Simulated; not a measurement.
# The (001) face of TaRu (slab Ta3Ru4): surface electronic structure, part 3 of 4

How far below the vacuum do the levels of the (001) face of TaRu (slab Ta3Ru4) lie, and where along the normal do they sit?

DFT, r2SCAN, plane-wave PAW, default files, scalar-relativistic (the session's first sound run).

So far, work function, upper face (eV): step 3 (relaxation) 4.23.

## 4. Bands by layer (continued)

The planar mean, electrostatic potential oscillates, so the rows of the table below give means over windows of 1.61 Å about each position, cut where the curve ends. Its maxima inside the range that stand out by 2 % of the span (Å: eV): 8.1: -13.3, 9.5: -7.52, 11.3: -7.29, 12.9: -7.29, 14.6: -7.52, 16.1: -13.3. Its minima: 7.4: -19.2, 8.7: -17.1, 10.3: -18.9, 12.1: -16.8, 13.8: -18.9, 15.4: -17.1, 16.8: -19.2.

From the Fermi level. Planar mean, electrostatic potential against z; means over each step:

```
z (Å)  planar mean, electrostatic potential (eV)
 0.81                                       4.26
 2.42                                       4.25
 4.02                                       4.23
 5.63                                       3.16
 7.24                                      -13.0
 8.85                                      -13.1
10.46                                      -13.5
12.07                                      -12.4
13.68                                      -13.5
15.29                                      -13.1
16.90                                      -13.1
18.51                                       3.11
20.12                                       4.23
21.73                                       4.25
23.34                                       4.26
```

Shapes are the site's partial DOS without matrix elements, which overweights lines from ligand s bands. Intensity against emission energy less the core level's binding energy, zero at the Fermi level; read off at these points; values in % of the unpolarised maximum:

```
emission energy less the core level's binding energy (eV)  Ru L-beta2  Ta L-beta5
                                                   -10.50        3.96        15.6
                                                   -10.00        4.64        18.0
                                                    -9.50        5.50        21.0
                                                    -9.00        6.66        24.7
                                                    -8.50        8.25        29.4
                                                    -8.00        10.5        35.1
                                                    -7.50        14.0        42.2
                                                    -7.00        19.3        50.7
                                                    -6.50        27.4        60.4
                                                    -6.00        38.6        70.7
                                                    -5.50        51.4        80.8
                                                    -5.00        64.6        89.6
                                                    -4.50        77.6        96.1
                                                    -4.00        89.5        99.5
                                                    -3.78        93.7       100.0
                                                    -3.50        97.5        99.6
                                                    -3.00       100.0        96.3
                                                    -2.50        98.1        90.4
                                                    -2.00        93.8        82.8
                                                    -1.50        84.1        74.3
                                                    -1.00        67.1        65.5
                                                    -0.50        50.3        56.9
                                                     0.00        36.8        48.8
                                                     0.50        25.8        41.3
                                                     1.00        18.1        34.7
```

Shapes are the site's partial DOS without matrix elements, which overweights lines from ligand s bands. Emission peaks, by row:

```
      line  energy (eV)  height (%)
Ru L-beta2           -3         100
Ta L-beta5        -3.75         100
```

Recipe: projected DOS times atomic cross section and asymmetry factor (linear light, 54.7° from the polarisation), occupied states only, Fermi edge at 77 K, a Lorentzian width of 0.2 eV growing by 0 eV per eV of binding energy, and a resolution of 0.45 eV. Each atom is damped by exp[−depth/(λ cos θ)], θ = 45° from the normal, λ from the universal curve. The files freeze Ta 4f, so the spectra stop above those lines. Curves are cut 10 eV under the photon energy, above any shell that the free atom's threshold puts out of reach, or at the lower edge of the window: 10.6 eV at 21.2 eV, 10.6 eV at 150 eV, 10.6 eV at 250 eV, 10.6 eV at 1486.7 eV and 10.6 eV at 9251.7 eV. A star in tables and legends marks shells that hold the states left over by the projection (1.4 % of the filled ones), a stand-in for orbitals that the files don't project on. Matrix elements of the solid and inelastic losses aren't modelled, nor non-dipole terms, which matter above 3 keV.

Share of each shell in the spectrum's area (%), by photon energy:

```
shell  21.2 eV  150 eV  250 eV  1486.7 eV  9251.7 eV
Ru 5s      0.0     1.8     0.9        1.4        8.6
Ru 4d     66.8    91.2    94.9       71.7       32.4
Ta 6s      0.0     0.8     0.5        1.0        9.1
Ta 5d     33.0     6.0     3.6       25.7       49.0
```

Cross sections used, in Mb an electron:

```
shell  21.2 eV  150 eV  250 eV  1486.7 eV  9251.7 eV
Ru 5s    0.017  0.0090  0.0045     2.4e-4     6.5e-6
Ru 4d      3.8   0.047   0.050     0.0013     2.5e-6
Ta 6s    0.025  0.0056  0.0031     2.3e-4     8.5e-6
Ta 5d      5.2  0.0093  0.0054     0.0012     1.0e-5
```

Regions along c: top from 14.6 to 20.8 Å, middle from 9.9 to 14.3 Å.

States with weight above 0.08 nearest the zero at M of the zone, within the window kept, -7.8 to 1.5 eV (levels that the program groups as degenerate share a row):

```
E (eV)  weight, total  weight, top  weight, middle
 -1.88           2.00         0.47            0.89
 -0.42           2.00         0.46            0.96
  0.06           1.00         0.25            0.41
  0.39           1.00         0.01            0.94
  0.39           1.00         0.47            0.04
  0.41           1.00         0.01            0.94
  0.62           1.00         0.33            0.28
  0.90           1.00         0.50            0.00
  0.90           1.00         0.50            0.00
  1.07           1.00         0.07            0.75
```

States with weight above 0.08 nearest the zero at Γ of the zone, within the window kept, -7.8 to 1.5 eV (levels that the program groups as degenerate share a row):

```
E (eV)  weight, total  weight, top  weight, middle
 -1.43           2.00         0.98            0.03
 -1.20           1.00         0.15            0.65
 -1.04           1.00         0.29            0.40
 -0.84           1.00         0.19            0.59
 -0.39           1.00         0.46            0.06
 -0.32           1.00         0.49            0.01
  0.50           1.00         0.44            0.11
  0.95           1.00         0.33            0.34
  0.96           1.00         0.17            0.55
  1.36           2.00         0.41            1.05
```

States with weight above 0.08 nearest the zero at X of the zone, within the window kept, -7.8 to 1.5 eV (levels that the program groups as degenerate share a row):

```
E (eV)  weight, total  weight, top  weight, middle
 -1.73           1.00         0.16            0.60
 -1.40           1.00         0.32            0.35
 -1.04           1.00         0.20            0.50
 -0.76           1.00         0.22            0.55
 -0.47           1.00         0.15            0.62
  0.24           1.00         0.22            0.51
  0.44           1.00         0.29            0.35
  0.44           1.00         0.37            0.21
  0.88           1.00         0.32            0.29
  0.94           1.00         0.25            0.44
```

The largest force component on a free atom is 0.068 eV/Å, so the geometry isn't quite at rest for these settings. At the Fermi level the DOS is 7.73 states/eV a cell, and on the broadened curves Ru 4d holds 63 % of the total there.

## 5. With spin–orbit coupling

This step: DFT, r2SCAN, plane-wave PAW, default files, with spin-orbit coupling.

Spin–orbit coupling splits and shifts levels of heavy atoms, so the bands are solved again with spinors.

Contents of input.yaml:

```yaml
crystal:
  lattice:
    - [3.053, 0.0, 0.0]
    - [0.0, 3.053, 0.0]
    - [0.0, 0.0, 24.167]
  atoms:
    - { symbol: Ru, position: [1.0, 1.0, 0.6958291358] }
    - { symbol: Ta, position: [0.5, 0.5, 0.6402368503] }
    - { symbol: Ru, position: [1.0, 1.0, 0.570116274] }
    - { symbol: Ta, position: [0.5, 0.5, 0.5] }
    - { symbol: Ru, position: [1.0, 1.0, 0.429883726] }
    - { symbol: Ta, position: [0.5, 0.5, 0.3597631497] }
    - { symbol: Ru, position: [1.0, 1.0, 0.3041708642] }
kpoints:
  mp_grid: { grid: [12, 12, 1] }
  band_path:
    path: [[0.5, 0.5, 0.0], [0.0, 0.0, 0.0], [0.5, 0.0, 0.0], [0.5, 0.5, 0.0]]
    npoints: 20
scf:
  occupations: { method: fermi_dirac, width: 0.05 }
  n_extra_bands: 16
hamiltonian:
  xc: r2scan
  pseudopotentials: { kind: paw_fr }
output:
  forces: true
  write_potential: true
  volumetric_format: []
  fatbands: true
magnetization:
  noncollinear: true
  spin_orbit: true
```

The run is started by

```bash
dft run input.yaml --threads 4 --pin off --max-ram 12288MiB --backend cpu --events-out ev --progress --plain --runs-dir out
```

Numbers of over 12 decimals in the logs are rounded to 6 here.

Output:

```text
[...]
non-collinear run that drives no moment, with spin-orbit: no starting moment large enough to seed its density (crystal.atoms[].spin), no starting occupations that ask for one, no magnetisation constraint and no magnetic field, so the semilocal B_xc is pinned to zero
Crystal: 7 atoms, lattice volume = 225.256 Å³
Basis set: ecut = 500 eV, 5777 PW (Γ), exchange–correlation on 96×96×720 points (64 copies of the dense FFT grid, shifted against one another)
Bands: 119, of which v1, the nominal top of the filled ones, is band 103 counted from 1 (102 counted from 0)
Symmetry: 16 space group operations + 16 with time reversal
[...]
k-points: 28 of 144
Projection manifold: j_resolved (fully-relativistic pseudo-atomic orbitals)
[...]
SCF iter   1: F=—  HF=-53301.558328 eV  |F-HF|=—  |Δ(HF+E_count)|=         —  Δρ=8.30e-2  dr2=3.56e1  dr2_τ=2.31e-1  dr2_m=0.00e0 (ungated)  ethr=3.10e-3  |M|=0.00e0 ∫|m|=0.00e0 μB  |m|>n=0.0e0 m-floor=0.0e0 τ_xc=0.0e0  β_m=0.30  ⟨swp⟩=9.9  Hψ=18846  notcnv=0  defer=2
[...]
SCF iter  18: F=-53297.911928 eV  HF=-53297.911928 eV  |F-HF|=1.52e-8  |Δ(HF+E_count)|=   3.27e-9  Δρ=3.24e-6  dr2=2.56e-8  dr2_τ=4.44e-10  dr2_m=0.00e0 (ungated)  ethr=9.71e-11  |M|=0.00e0 ∫|m|=0.00e0 μB  |m|>n=0.0e0 m-floor=0.0e0 τ_xc=0.0e0  ⟨swp⟩=19.9  Hψ=27836  notcnv=0
SCF 1 converged in 18 iterations: F = -53297.911928 eV  dr2 = 2.56e-8
[...]
SCF converged after 18 iterations
Magnetization: |M| = 0.0000 μB,  M = (+0.0000, +0.0000, +0.0000) μB
Absolute magnetization: 0.0000 μB (∫|m|)
  site 0: m = (+0.0000, +0.0000, +0.0000) μB, |m| = 0.0000 μB  (R = 1.05 Å)
  site 1: m = (+0.0000, +0.0000, +0.0000) μB, |m| = 0.0000 μB  (R = 1.05 Å)
  site 2: m = (+0.0000, +0.0000, +0.0000) μB, |m| = 0.0000 μB  (R = 1.13 Å)
  site 3: m = (+0.0000, +0.0000, +0.0000) μB, |m| = 0.0000 μB  (R = 1.13 Å)
  site 4: m = (+0.0000, +0.0000, +0.0000) μB, |m| = 0.0000 μB  (R = 1.13 Å)
  site 5: m = (+0.0000, +0.0000, +0.0000) μB, |m| = 0.0000 μB  (R = 1.05 Å)
  site 6: m = (+0.0000, +0.0000, +0.0000) μB, |m| = 0.0000 μB  (R = 1.05 Å)
Free energy (F): -53297.911928 eV
[...]
Internal energy: -53297.846638 eV  (E = F + TS)
E sigma→0 (E₀):  -53297.879283 eV
Entropy (-TS):   -0.065290 eV (-9.327 meV/atom)
Fermi energy:    8.184234 eV
[...]
--- Forces (eV/Å), atoms counted from 1 ---
  atom   1  Ru     0.00000000    -0.00000000     0.07262437
  atom   2  Ta     0.00000000    -0.00000000    -0.10191634
  atom   3  Ru    -0.00000000    -0.00000000     0.12659851
  atom   4  Ta     0.00000000     0.00000000     0.00000000
  atom   5  Ru     0.00000000    -0.00000000    -0.12659851
  atom   6  Ta     0.00000000     0.00000000     0.10191634
  atom   7  Ru     0.00000000    -0.00000000    -0.07262437
  max |Σ_I F_I| component: 1.40e-27 eV/Å
--- Band table (eV; the first three rows and the last of 28) ---
  k-point 0: bands = [... 99 lower, 6.9827, 7.2163, 7.2163, 7.3523, 7.3523, 7.7985, 7.7985, 7.8607, ... 12 higher]
  k-point 1: bands = [... 99 lower, 7.0539, 7.0852, 7.0852, 7.3430, 7.3430, 7.9346, 7.9346, 8.0931, ... 12 higher]
  k-point 2: bands = [... 99 lower, 6.9246, 7.0098, 7.0098, 7.8358, 7.8358, 8.0758, 8.0758, 8.5122, ... 12 higher]
  k-point 27: bands = [... 99 lower, 8.5695, 8.5863, 8.5863, 8.8083, 8.8083, 9.0797, 9.0797, 9.0811, ... 12 higher]
```

Wall time 7.6 min (4 threads of Arm Neoverse V2, shared host); peak memory 3.8 GiB; 30 min of CPU time.

Numbers from this step:

```yaml
free_energy: -53297.9119 eV
energy_at_zero_smearing: -53297.8793 eV
smearing_term_ts: 0.06529 eV
fermi_energy: 8.184 eV
work_function_upper_face: 4.253 eV
work_function_lower_face: 4.253 eV
```

Electronic bands along the path, in eV, zero at the Fermi level; # counts the bands kept:

```
  point    #33    #34    #35    #36    #39    #40    #41    #42
      M   0.39   0.39   0.40   0.40   0.90   0.90   0.90   0.90
halfway  -1.56  -1.56  -1.48  -1.48   0.72   0.72   1.05   1.05
      Γ  -1.20  -1.20  -0.97  -0.97  -0.39  -0.39  -0.32  -0.32
halfway  -1.36  -1.36  -1.27  -1.27   0.07   0.07   0.31   0.31
      X  -0.77  -0.77  -0.46  -0.46   0.43   0.43   0.43   0.43
halfway  -0.06  -0.06   0.37   0.37   0.65   0.65   0.70   0.70
      M   0.39   0.39   0.40   0.40   0.90   0.90   0.90   0.90
```

The two runs compared:

```
                      quantity  this run  base run  difference
work function, upper face (eV)    4.2531    4.2551    -0.00200
work function, lower face (eV)    4.2531    4.2551    -0.00200
```

Of the bands kept, 14 cross the Fermi level on this path (spinor bands, one electron each).

## 6. Core levels by total-energy differences

This step: DFT, r2SCAN, plane-wave PAW, default files, scalar-relativistic.

System of this step: Ta3Ru4. The cell holds 28 atoms: 16 Ru and 12 Ta. Cell: a = 6.106 Å, b = 6.106 Å, c = 24.167 Å, α = 90.0°, β = 90.0°, γ = 90.0°. It derives from TaRu. How the cell was made: not stoichiometric; both faces alike. Regions: L1, 4 atoms (4 Ru); L2, 4 atoms (4 Ta); L3, 4 atoms (4 Ru); mid, 4 atoms (4 Ta); rest, 12 atoms (8 Ru and 4 Ta). Vacuum lies along c.

Core levels are what XPS measures. Each chosen atom gets a core hole in a self-consistent pass of its own, in a cell repeated 2×2×1 to part the hole from its images.

Contents of input.yaml:

```yaml
crystal:
  lattice:
    - [6.106, 0.0, 0.0]
    - [0.0, 6.106, 0.0]
    - [0.0, 0.0, 24.167]
  atoms:
    - { symbol: Ru, position: [0.5, 0.5, 0.6958291358] }
    - { symbol: Ru, position: [0.5, 1.0, 0.6958291358] }
    - { symbol: Ru, position: [1.0, 0.5, 0.6958291358] }
    - { symbol: Ru, position: [1.0, 1.0, 0.6958291358] }
    - { symbol: Ta, position: [0.25, 0.25, 0.6402368503] }
    - { symbol: Ta, position: [0.25, 0.75, 0.6402368503] }
    - { symbol: Ta, position: [0.75, 0.25, 0.6402368503] }
    - { symbol: Ta, position: [0.75, 0.75, 0.6402368503] }
    - { symbol: Ru, position: [0.5, 0.5, 0.570116274] }
    - { symbol: Ru, position: [0.5, 1.0, 0.570116274] }
    - { symbol: Ru, position: [1.0, 0.5, 0.570116274] }
    - { symbol: Ru, position: [1.0, 1.0, 0.570116274] }
    - { symbol: Ta, position: [0.25, 0.25, 0.5] }
    - { symbol: Ta, position: [0.25, 0.75, 0.5] }
    - { symbol: Ta, position: [0.75, 0.25, 0.5] }
    - { symbol: Ta, position: [0.75, 0.75, 0.5] }
    - { symbol: Ru, position: [0.5, 0.5, 0.429883726] }
    - { symbol: Ru, position: [0.5, 1.0, 0.429883726] }
    - { symbol: Ru, position: [1.0, 0.5, 0.429883726] }
    - { symbol: Ru, position: [1.0, 1.0, 0.429883726] }
    - { symbol: Ta, position: [0.25, 0.25, 0.3597631497] }
    - { symbol: Ta, position: [0.25, 0.75, 0.3597631497] }
    - { symbol: Ta, position: [0.75, 0.25, 0.3597631497] }
    - { symbol: Ta, position: [0.75, 0.75, 0.3597631497] }
    - { symbol: Ru, position: [0.5, 0.5, 0.3041708642] }
    - { symbol: Ru, position: [0.5, 1.0, 0.3041708642] }
    - { symbol: Ru, position: [1.0, 0.5, 0.3041708642] }
    - { symbol: Ru, position: [1.0, 1.0, 0.3041708642] }
kpoints:
  mp_grid: { grid: [6, 6, 1] }
scf:
  occupations: { method: fermi_dirac, width: 0.05 }
  n_extra_bands: 8
hamiltonian:
  xc: r2scan
  pseudopotentials: { kind: paw }
output:
  forces: true
  write_potential: true
  volumetric_format: []
  core_levels:
    shells: { Ru: "3d", Ta: "4f" }
    counted_from: fermi_level
    add_spin: always
```

Output:

```text
scf.n_extra_bands = 8 over 206 filled bands (N_el = 412.0): the run solves 214 bands
Engine: dft, aarch64-unknown-linux-gnu
Pseudopotentials: kind: paw
Pseudopotential: Ru, paw, valence charge 16, recommended cutoff 500 eV (meta_gga), Ru.paw
Pseudopotential: Ta, paw, valence charge 13, recommended cutoff 500 eV (meta_gga), Ta.paw
Functional definition: r2SCAN
  parameter k0 = 0.174
  parameter k1 = 0.065
  parameter a1 = 4.9479
  exchange = r2scan_x(k0 = k0, k1 = k1, a1 = a1)
  correlation = r2scan_c
Crystal: 28 atoms, lattice volume = 901.024 Å³
Basis set: ecut = 500 eV, 22865 PW (Γ), exchange–correlation on 180×180×720 points (64 copies of the dense FFT grid, shifted against one another)
Bands: 214, of which v1, the nominal top of the filled ones, is band 206 counted from 1 (205 counted from 0)
Symmetry: 64 space group operations
Space group: P4/mmm (ITA 123), of the structure as read, at distance tolerance 9.7e-5 Å
k-points: 10 of 36
Non-local potential: Ru, projectors of the file, l = 0: 3, l = 1: 2, l = 2: 2, l = 3: 1
Non-local potential: Ta, projectors of the file, l = 0: 3, l = 1: 2, l = 2: 2, l = 3: 1
PAW form: soft (Blöchl's): semilocal exchange-correlation on the pseudo side does not see the compensation charge
PAW frozen core: Ru, regenerated for the run's functional (the file was generated under x = pbe(κ = 0.804, μ = 0.219515), c = pbe(β = 0.066725))
PAW frozen core: Ta, regenerated for the run's functional (the file was generated under x = pbe(κ = 0.804, μ = 0.219515), c = pbe(β = 0.066725))
PAW one-centre angular grid: Ru, 590 points (default); XC on 160 Gauss nodes
PAW one-centre angular grid: Ta, 590 points (default); XC on 160 Gauss nodes
Initial density: superposition of atomic densities (neutral atoms: chi_scale 0, normalization atom), corrected by the library's trained network
Initial wavefunctions: pseudopotential atomic-orbital guess
Functional: x = r2scan, c = r2scan; τ floored in thin density (d = 2e-4 eV/Å³)
SCF iter   1: F=—  HF=-213581.711753 eV  |F-HF|=—  |Δ(HF+E_count)|=         —  Δρ=1.14e-2  dr2=7.54e0  dr2_τ=6.22e-1  ethr=1.77e-3  ⟨swp⟩=8.8  Hψ=10835  notcnv=0
preconditioner: auto → LDOS  [metal: Δε(μ)=0.013 eV  Ē_g=3.684 eV  σ=0.050 eV  W_gap=0.07  n_scr=222 (ndim 8)  ℏωp=17.0 eV  f_vac=0.476  D(μ)=29.03/eV (n_scr^D=222)  β→1.0]
SCF iter   2: F=—  HF=-213581.856450 eV  |F-HF|=—  |Δ(HF+E_count)|=   1.45e-1  Δρ=4.27e-3  dr2=7.34e-1  dr2_τ=5.55e-2  ethr=1.77e-3  ⟨swp⟩=1.7  Hψ=2776  notcnv=0
SCF iter   3: F=—  HF=-213581.902133 eV  |F-HF|=—  |Δ(HF+E_count)|=   4.57e-2  Δρ=3.82e-3  dr2=7.03e-1  dr2_τ=1.76e-2  ethr=1.78e-4  ⟨swp⟩=2.5  Hψ=3122  notcnv=0
SCF iter   4: F=—  HF=-213581.877088 eV  |F-HF|=—  |Δ(HF+E_count)|=   2.50e-2  Δρ=1.60e-3  dr2=4.92e-2  dr2_τ=3.15e-3  ethr=1.71e-4  ⟨swp⟩=2.1  Hψ=3088  notcnv=0
SCF iter   5: F=—  HF=-213581.872328 eV  |F-HF|=—  |Δ(HF+E_count)|=   4.76e-3  Δρ=3.94e-4  dr2=2.54e-3  dr2_τ=6.11e-4  ethr=1.19e-5  ⟨swp⟩=3.0  Hψ=3704  notcnv=0
SCF iter   6: F=—  HF=-213581.873078 eV  |F-HF|=—  |Δ(HF+E_count)|=   7.49e-4  Δρ=1.79e-4  dr2=5.65e-4  dr2_τ=1.89e-5  ethr=6.16e-7  ⟨swp⟩=2.6  Hψ=3351  notcnv=0
SCF iter   7: F=—  HF=-213581.873107 eV  |F-HF|=—  |Δ(HF+E_count)|=   2.96e-5  Δρ=4.77e-5  dr2=4.84e-5  dr2_τ=2.40e-6  ethr=1.37e-7  ⟨swp⟩=2.6  Hψ=3001  notcnv=0
SCF iter   8: F=—  HF=-213581.872529 eV  |F-HF|=—  |Δ(HF+E_count)|=   5.78e-4  Δρ=1.06e-5  dr2=4.47e-6  dr2_τ=7.15e-8  ethr=1.18e-8  ⟨swp⟩=2.9  Hψ=3155  notcnv=0
SCF iter   9: F=—  HF=-213581.872529 eV  |F-HF|=—  |Δ(HF+E_count)|=   1.43e-7  Δρ=2.99e-6  dr2=5.06e-7  dr2_τ=9.65e-9  ethr=1.08e-9  ⟨swp⟩=2.5  Hψ=3147  notcnv=0
SCF iter  10: F=-213581.872529 eV  HF=-213581.872529 eV  |F-HF|=1.72e-9  |Δ(HF+E_count)|=   2.97e-8  Δρ=1.05e-6  dr2=3.18e-8  dr2_τ=1.04e-9  ethr=2.43e-11  ⟨swp⟩=13.5  Hψ=19439  notcnv=0
SCF 1 converged in 10 iterations: F = -213581.872529 eV  dr2 = 3.18e-8
[...]
WARN: The output density's exchange-correlation potential varies sharply where the density is thin. Do not read a vacuum level from v_tot or v_xc, or from such a field of the output density. On a cell that repeats whose density bears no net charge and no dipole along the vacuum's axis use v_es (v_loc + v_h of the components); under efield.dipole_correction with no amplitude use v_es + v_field, which holds any externa [...]
── core hole 1/4: 3d of Ru 0 ──
```

Elapsed: 36 min, on 4 threads; peak memory 7.7 GiB.

The run was cut off at the time limit after its SCF loop had closed; no result of it is taken.

[end of part 3 of 4]

[Logs are printed without paths, hosts, clocks, repeated set-up lines and the standing remarks that a program may print on its own settings, such as how far it seeks lower states.]

[Hosts, paths, dates, database ids (printed as entryN), source tags and the programs' standing remarks are cut or masked in the printed files.]

[Maps of the electrostatic potential energy from the program leave out the sawtooth potential of an applied field or a dipole correction, so their vacuum need not be flat; work functions include it.]
